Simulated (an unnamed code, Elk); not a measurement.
# HfS2 (model structure) sheet: optical absorption, part 2 of 2

Aim: how much light one layer of HfS2 (model structure) absorbs, and at which energies. The structure is a model built here, which may or may not match a known phase. The cell is first relaxed with the unnamed code.

Elk 11.2.3 (patched build); DFT, PBE, all-electron APW+lo, Dirac cores, scalar-relativistic bands, independent-particle optical response without local fields.

So far: The starting structure; Relaxation.

## (3) Ground state

First the ground state: is it a metal or has it a gap?

This step: DFT, PBE, all-electron APW+lo, Dirac cores, scalar-relativistic bands, ground state (Elk 11.2.3 (patched build)).

The cell differs from the one that the last finished run ended in (c 29.611 → 18.803 Å).

Input file elk.in:

```
tasks
  0
  120

xctype
  20

nempty
  11

lorbcnd
  .true.

rgkmax
  7.0

swidth
  0.0018375

maxscl
  100

epsengy
  1e-05

sppath
  './'

avec
  6.905226089871 0.000000005522 0.000000000000
  -3.452613049718 5.980101209943 0.000000000000
  0.000000000000 0.000000000000 35.532830765546

atoms
  2
  'Hf.in'
  1
  0.000000000000 1.000000000000 0.500000000000   0.000 0.000 0.000
  'S.in'
  2
  0.666666666667 0.333333333333 0.576852924400   0.000 0.000 0.000
  0.333333333333 0.666666666667 0.423147075600   0.000 0.000 0.000

ngridk
  10 10 1

vkloff
  0.5000 0.5000 0.0000
```

Command:

```console
$ OMP_NUM_THREADS=2 elk
```

Numbers of over 12 decimals in the logs are rounded to 6 here.

What it wrote:

```text
┌─────────────────────────┐
│ Elk code version 11.2.3 │
└─────────────────────────┘

All units are atomic (Hartree, Bohr, etc.)

┌─────────────────────────────────────────────────┐
│ Ground-state run starting from atomic densities │
└─────────────────────────────────────────────────┘

Lattice vectors :
   6.905226090      0.5522000000E-08   0.000000000
  -3.452613050       5.980101210       0.000000000
   0.000000000       0.000000000       35.53283077

Reciprocal lattice vectors :
  0.9099173905      0.5253410513      -0.000000000
 -0.8402138448E-09   1.050682101       0.000000000
   0.000000000      -0.000000000      0.1768276034

Unit cell volume      :    1467.290969
Brillouin zone volume :   0.1690531862

Muffin-tin inner radius fraction :   0.1000000000E-01

Nuclei treated as point charges

Species : 1 (Hf)
 parameters loaded from : Hf.in
 name : hafnium
 nuclear charge    :   -72.00000000
 electronic charge :    72.00000000
 atomic mass :    325367.3659
 muffin-tin radius :    2.678099887
 number of radial points in muffin-tin :   1393
 inner part over the whole radius :   0.9952011272E-02
 number on inner part of muffin-tin    :    998
 approximate nuclear radius :   0.1000320365E-03
 number of mesh points to nuclear radius :    519
 atomic positions (lattice), magnetic fields (Cartesian) :
  1 :   0.00000000  0.00000000  0.00000000    0.00000000  0.00000000  0.00000000

Species : 2 (S)
 parameters loaded from : S.in
 name : sulphur
 nuclear charge    :   -16.00000000
 electronic charge :    16.00000000
 atomic mass :    58450.91931
 muffin-tin radius :    2.104221340
 number of radial points in muffin-tin :    793
 inner part over the whole radius :   0.9833100545E-02
 number on inner part of muffin-tin    :    553
 approximate nuclear radius :   0.6195814986E-04
 number of mesh points to nuclear radius :    251
 atomic positions (lattice), magnetic fields (Cartesian) :
  1 :  -0.33333333  0.33333333  0.07685292    0.00000000  0.00000000  0.00000000
  2 :   0.33333333 -0.33333333 -0.07685292    0.00000000  0.00000000  0.00000000

Total number of atoms per unit cell :    3
Total muffin-tin volume :    158.5115298
 ratio of muffin-tin to unit cell volume :   0.1080300588

Spin treatment :
 spin-unpolarised

Number of Bravais lattice symmetries :   24
Number of crystal symmetries         :   12
Crystal has inversion symmetry
Real symmetric eigensolver will be used

k-point grid :     10    10     1
k-point offset :   0.5000000000      0.5000000000       0.000000000
k-point set is reduced with full crystal symmetry group
Total number of k-points :       30

Muffin-tin radius times maximum |G+k| :    7.000000000
 using average radius
Maximum |G+k| for APW functions       :    3.049425716
Maximum (1/2)|G+k|²                   :    4.649498599
Maximum |G| for potential and density :    12.00000000
Constant for pseudocharge density :    8
 order of it for each species :   15  15
 order of it for pair densities of each species (exact exchange by exxq0 0: 15) :   13   7
Radial integration step length :    1

G-vector grid sizes :     27    27   140
Number of G-vectors :    42861

Maximum angular momentum used for
 APW functions            :    8
 outer part of muffin-tin :    6
 inner part of muffin-tin :    2

Total nuclear charge    :   -104.0000000
Total core charge       :    66.00000000
Total valence charge    :    38.00000000
Total excess charge     :    0.000000000
Total electronic charge :    104.0000000

Effective Wigner radius, rₛ :    1.498987802

Number of empty states         :     33
Total number of valence states :     53
Total number of core states    :     66

Conduction state local-orbitals added automatically
Third-order local-orbitals added for an l without core states : F
Total number of local-orbitals :    184

Exchange-correlation functional :     20     0     0
 Perdew-Burke-Ernzerhof, Phys. Rev. Lett. 77, 3865 (1996)
 gradient requirement :    1
 generalised gradient approximation (GGA)

Smearing type :    3
 Fermi-Dirac
Smearing width :   0.1837500000E-02
Effective electronic temperature (K) :    580.2366081

Mixing type :    3
 Broyden mixing, J. Phys. A: Math. Gen. 17, L317 (1984)

Kohn-Sham potential initialised from atomic data

┌──────────────────────────────┐
│ Self-consistent loop started │
└──────────────────────────────┘

┌─────────────────┐
│ Loop number : 1 │
└─────────────────┘

Energies :
 Fermi                       :    -0.169647
 sum of occupied eigenvalues :     -9721.7812315936
 electron kinetic            :      17688.565876890
 core electron kinetic       :      17125.683864225
 Coulomb                     :     -33224.090922843
 Coulomb potential           :     -26948.724194728
 nuclear-nuclear             :      2020.5521753961
 electron-nuclear            :     -43546.235212676
 Hartree                     :      8301.5921144364
 Madelung                    :     -19749.728825479
 xc potential                :     -461.62291375479
 exchange                    :     -355.57722701164
 correlation                 :     -5.575960
 electron entropic           :    -0.39560873361775E-11
 total energy                :     -15896.678232686

Density of states at Fermi energy :   0.5416597410E-07
 (states/Hartree/unit cell)

Estimated indirect band gap :   0.9233912316E-01
 from k-point 10 to k-point 30
Estimated direct band gap   :   0.1209674789
 at k-point 24

Charges :
 core                        :    66.00000000
 valence                     :    38.00000000
 interstitial                :    5.280355010
 muffin-tins (core leakage)
  species : 1 (Hf)
   atom 1                    :    69.65704985     (  0.5743554325E-06)
  species : 2 (S)
   atom 1                    :    14.53129757     (  0.1317607672E-03)
   atom 2                    :    14.53129757     (  0.1317607672E-03)
 total in muffin-tins        :    98.71964499
 total calculated charge     :    103.9966679
 total charge                :    104.0000000
 error                       :   0.3332055695E-02

┌─────────────────┐
│ Loop number : 2 │
└─────────────────┘

Energies :
 Fermi                       :    -0.168598
 sum of occupied eigenvalues :     -9721.8665199180
 electron kinetic            :      17688.383422233
 core electron kinetic       :      17125.465437289
 Coulomb                     :     -33224.215380175
 Coulomb potential           :     -26948.402866562
 nuclear-nuclear             :      2020.5521753961
 electron-nuclear            :     -43546.805214118
 Hartree                     :      8302.0376585464
 Madelung                    :     -19750.013946894
 xc potential                :     -461.84707558895
 exchange                    :     -355.58129033224
 correlation                 :     -5.576192
 electron entropic           :    -0.39556752075415E-11
 total energy                :     -15896.989440556

Density of states at Fermi energy :   0.5417232836E-07
 (states/Hartree/unit cell)

Estimated indirect band gap :   0.9146196332E-01
 from k-point 10 to k-point 30
Estimated direct band gap   :   0.1200253987
 at k-point 24

Charges :
 core                        :    66.00000000
 valence                     :    38.00000000
 interstitial                :    5.282857702
 muffin-tins (core leakage)
  species : 1 (Hf)
   atom 1                    :    69.66581246     (  0.5727761518E-06)
  species : 2 (S)
   atom 1                    :    14.52566492     (  0.1318619731E-03)
   atom 2                    :    14.52566492     (  0.1318619731E-03)
 total in muffin-tins        :    98.71714230
 total calculated charge     :    103.9966726
 total charge                :    104.0000000
 error                       :   0.3327410823E-02

RMS change in Kohn-Sham potential (target) :   0.3778459453     (  0.1000000000E-05)
Absolute change in total energy (target)   :   0.3112078707     (  0.1000000000E-04)

[... 14 loops left out ...]

┌──────────────────┐
│ Loop number : 17 │
└──────────────────┘

Energies :
 Fermi                       :    -0.88643611401470E-01
 sum of occupied eigenvalues :     -9719.1261850655
 electron kinetic            :      17691.018783880
 core electron kinetic       :      17124.893996452
 Coulomb                     :     -33226.192399898
 Coulomb potential           :     -26938.397527565
 nuclear-nuclear             :      2020.5521753961
 electron-nuclear            :     -43560.765291552
 Hartree                     :      8314.0207162578
 Madelung                    :     -19756.993636116
 xc potential                :     -471.74744138037
 exchange                    :     -355.63943706847
 correlation                 :     -5.583354
 electron entropic           :    -0.24139813573680E-08
 total energy                :     -15896.396406971

Density of states at Fermi energy :   0.4558281614E-04
 (states/Hartree/unit cell)

Estimated indirect band gap :   0.5166968285E-01
 from k-point 10 to k-point 30
Estimated direct band gap   :   0.8020626401E-01
 at k-point 10

Charges :
 core                        :    66.00000000
 valence                     :    38.00000000
 interstitial                :    5.355847741
 muffin-tins (core leakage)
  species : 1 (Hf)
   atom 1                    :    70.05900528     (  0.5262499627E-06)
  species : 2 (S)
   atom 1                    :    14.29257349     (  0.1338595043E-03)
   atom 2                    :    14.29257349     (  0.1338595043E-03)
 total in muffin-tins        :    98.64415226
 total calculated charge     :    103.9969406
 total charge                :    104.0000000
 error                       :   0.3059403401E-02

RMS change in Kohn-Sham potential (target) :   0.5799728758E-07 (  0.1000000000E-05)
Absolute change in total energy (target)   :   0.3614070010E-05 (  0.1000000000E-04)

Convergence targets achieved

┌──────────────────┐
│ Loop number : 18 │
└──────────────────┘

Energies :
 Fermi                       :    -0.88643630043203E-01
 sum of occupied eigenvalues :     -9719.1261885615
 electron kinetic            :      17691.018781082
 core electron kinetic       :      17124.893994392
 Coulomb                     :     -33226.192400334
 Coulomb potential           :     -26938.397523392
 nuclear-nuclear             :      2020.5521753961
 electron-nuclear            :     -43560.765296614
 Hartree                     :      8314.0207208831
 Madelung                    :     -19756.993638638
 xc potential                :     -471.74744625124
 exchange                    :     -355.63943708579
 correlation                 :     -5.583354
 electron entropic           :    -0.24139847785481E-08
 total energy                :     -15896.396410224

Density of states at Fermi energy :   0.4558288511E-04
 (states/Hartree/unit cell)

Estimated indirect band gap :   0.5166967731E-01
 from k-point 10 to k-point 30
Estimated direct band gap   :   0.8020625197E-01
 at k-point 10

Charges :
 core                        :    66.00000000
 valence                     :    38.00000000
 interstitial                :    5.355847691
 muffin-tins (core leakage)
  species : 1 (Hf)
   atom 1                    :    70.05900538     (  0.5262496217E-06)
  species : 2 (S)
   atom 1                    :    14.29257347     (  0.1338595043E-03)
   atom 2                    :    14.29257347     (  0.1338595043E-03)
 total in muffin-tins        :    98.64415231
 total calculated charge     :    103.9969406
 total charge                :    104.0000000
 error                       :   0.3059403727E-02

┌──────────────────────────────┐
│ Self-consistent loop stopped │
└──────────────────────────────┘

Warning : core states of species 2 leak from the muffin-tin :   0.1338595043E-03

Wrote STATE.OUT
```

Numbers from this step:

- total energy: -15896 Ha
- Fermi energy: -2.412 eV
- DOS at the Fermi level: 1.68e-6 states/eV/cell
- gap on the k-mesh: 1.406 eV
- direct gap on the mesh: 2.183 eV

There is a gap, 1.41 eV on this mesh (points off the mesh can give less), so no carriers' term is needed.

## (4) Independent particles

With the density converged, the vertical transitions are summed over the zone.

This step: DFT, PBE, all-electron APW+lo, Dirac cores, scalar-relativistic bands, independent-particle optical response without local fields (Elk 11.2.3 (patched build)).

elk.in, as its differences from that of step 3:

```diff
@@ -1,4 +1,7 @@
 tasks
-  0
-  120
+  121
+
+optcomp
+  1 1
+  3 3
 
@@ -17,9 +20,7 @@
 swidth
-  0.0018375
+  0.0055124
 
-maxscl
-  100
-
-epsengy
-  1e-05
+wplot
+  400 100 0
+  0.0 0.55124
```

Command:

```console
$ OMP_NUM_THREADS=2 elk
```

What it wrote:

```text
┌─────────────────────────────────┐
│ Elk code version 11.2.3 started │
└─────────────────────────────────┘

Info(readinput): the functional depends on the density's gradient
 muffin-tin radial points multiplied by    2.00000
 (not where nrmtscf is given)

┌────────────────────┐
│ Current task : 121 │
└────────────────────┘
Info(checkmt): changed muffin-tin radius of species 1 (Hf) from   2.8000 to   2.6781
Info(checkmt): changed muffin-tin radius of species 2 (S) from   2.2000 to   2.1042

Info(findsymcrys): atomic basis shift (lattice) :
   0.000000000       0.000000000      0.5000000000
See GEOMETRY.OUT for new atomic positions

Info(dielectric):
 dielectric tensor written to EPSILON_ij.OUT
 optical conductivity written to SIGMA_ij.OUT
 for components
  i = 1, j = 1
  i = 3, j = 3

┌──────────────────┐
│ Elk code stopped │
└──────────────────┘
```

Numbers from this step:

* static polarisability along x: 4.412 Å

The absorbance of the free sheet, E ∥ x has structure finer than the step of the table below, so its rows give means over 0.5 eV, whole bins alone (the curve runs from 0 to 15.0 eV). Peaks (eV: height): 2.70: 17.0, 6.34: 16.2, 8.85: 11.1.

Sum at mesh points, not converged in k; values under the direct gap are tails of Lorentzian lines. Absorbance of the free sheet, E ∥ x against photon energy; means over each step:

photon energy (eV), absorbance of the free sheet, E ∥ x (%) and a bar:
```
      0.5        0.0 
      1.0        0.1 
      1.5        0.4 #
      2.0        2.3 #####
      2.5       11.9 #########################
      3.0        9.2 ###################
      3.5        4.2 #########
      4.0        4.3 #########
      4.5        5.6 ############
      5.0        7.6 ################
      5.5       13.7 ############################
      6.0       13.9 #############################
      6.5       14.5 ##############################
      7.0       13.5 ############################
      7.5       11.0 #######################
      8.0       10.1 #####################
      8.5        9.2 ###################
      9.0       10.3 #####################
      9.5        9.6 ####################
     10.0       10.0 #####################
     10.5        7.7 ################
     11.0        6.4 #############
     11.5        6.4 #############
     12.0        6.7 ##############
     12.5        7.0 ###############
     13.0        7.2 ###############
     13.5        7.0 ###############
     14.0        6.6 ##############
     14.5        5.6 ############
```

The Im polarisability per area, E ∥ x has structure finer than the step of the table below, so its rows give means over 0.5 eV, whole bins alone (the curve runs from 0 to 15.0 eV). Peaks (eV: height): 2.70: 12.0, 5.47: 4.98.

Sum at mesh points, not converged in k; values under the direct gap are tails of Lorentzian lines. Table of Im polarisability per area, E ∥ x by photon energy; means over each step:

| photon energy (eV) | Im polarisability per area, E ∥ x (Å) |
| --- | --- |
| 0.5 | 0.0628 |
| 1.0 | 0.159 |
| 1.5 | 0.392 |
| 2.0 | 1.82 |
| 2.5 | 8.57 |
| 3.0 | 5.54 |
| 3.5 | 1.96 |
| 4.0 | 1.79 |
| 4.5 | 2.08 |
| 5.0 | 2.59 |
| 5.5 | 4.55 |
| 6.0 | 4.27 |
| 6.5 | 4.13 |
| 7.0 | 3.52 |
| 7.5 | 2.60 |
| 8.0 | 2.22 |
| 8.5 | 1.89 |
| 9.0 | 2.01 |
| 9.5 | 1.77 |
| 10.0 | 1.75 |
| 10.5 | 1.26 |
| 11.0 | 0.987 |
| 11.5 | 0.936 |
| 12.0 | 0.948 |
| 12.5 | 0.956 |
| 13.0 | 0.932 |
| 13.5 | 0.884 |
| 14.0 | 0.792 |
| 14.5 | 0.640 |

## (5) What came out

```yaml
static_polarisability_along_x: 4.41 Å
```

At this level (PBE, independent particles) the HfS2 sheet has a static in-plane polarisability of 4.41 Å and absorbs 5.7 % of green light at normal incidence. On the mesh the gap is 1.41 eV and the least direct gap 2.18 eV, so on this mesh the band edges lie at different points. Excitons and phonon-assisted transitions are missing, and so are local fields; PBE gaps are as a rule too small, which pulls the onset down and the polarisability up. Spin-orbit coupling is left out although heavy atoms are present. In the base run the cell is 18.8 Å high, and the in-plane polarisability is (ε − 1) times that height over 4π; a run in another cell uses its own height. The mesh misses the corner K of the hexagonal zone, so gaps read from it can be too wide where band edges lie there. The sum runs over mesh points 0.20 Å⁻¹ apart with no interpolation, so peaks are partly noise of the mesh and static values carry its error. The mesh is shifted off Γ, so gaps read from it can miss the band edges. Besides steps told in other documents, this task had 4 steps that ran out of time; those not told in a step above aren't shown.

[Machine, clock and banner lines and Python warnings are left out of the logs.]

[Logs are printed without paths, hosts, clocks, repeated set-up lines and the standing remarks that a program may print on its own settings, such as how far it seeks lower states.]

[Hosts, paths, dates, database ids (printed as entryN), source tags and the programs' standing remarks are cut or masked in the printed files.]
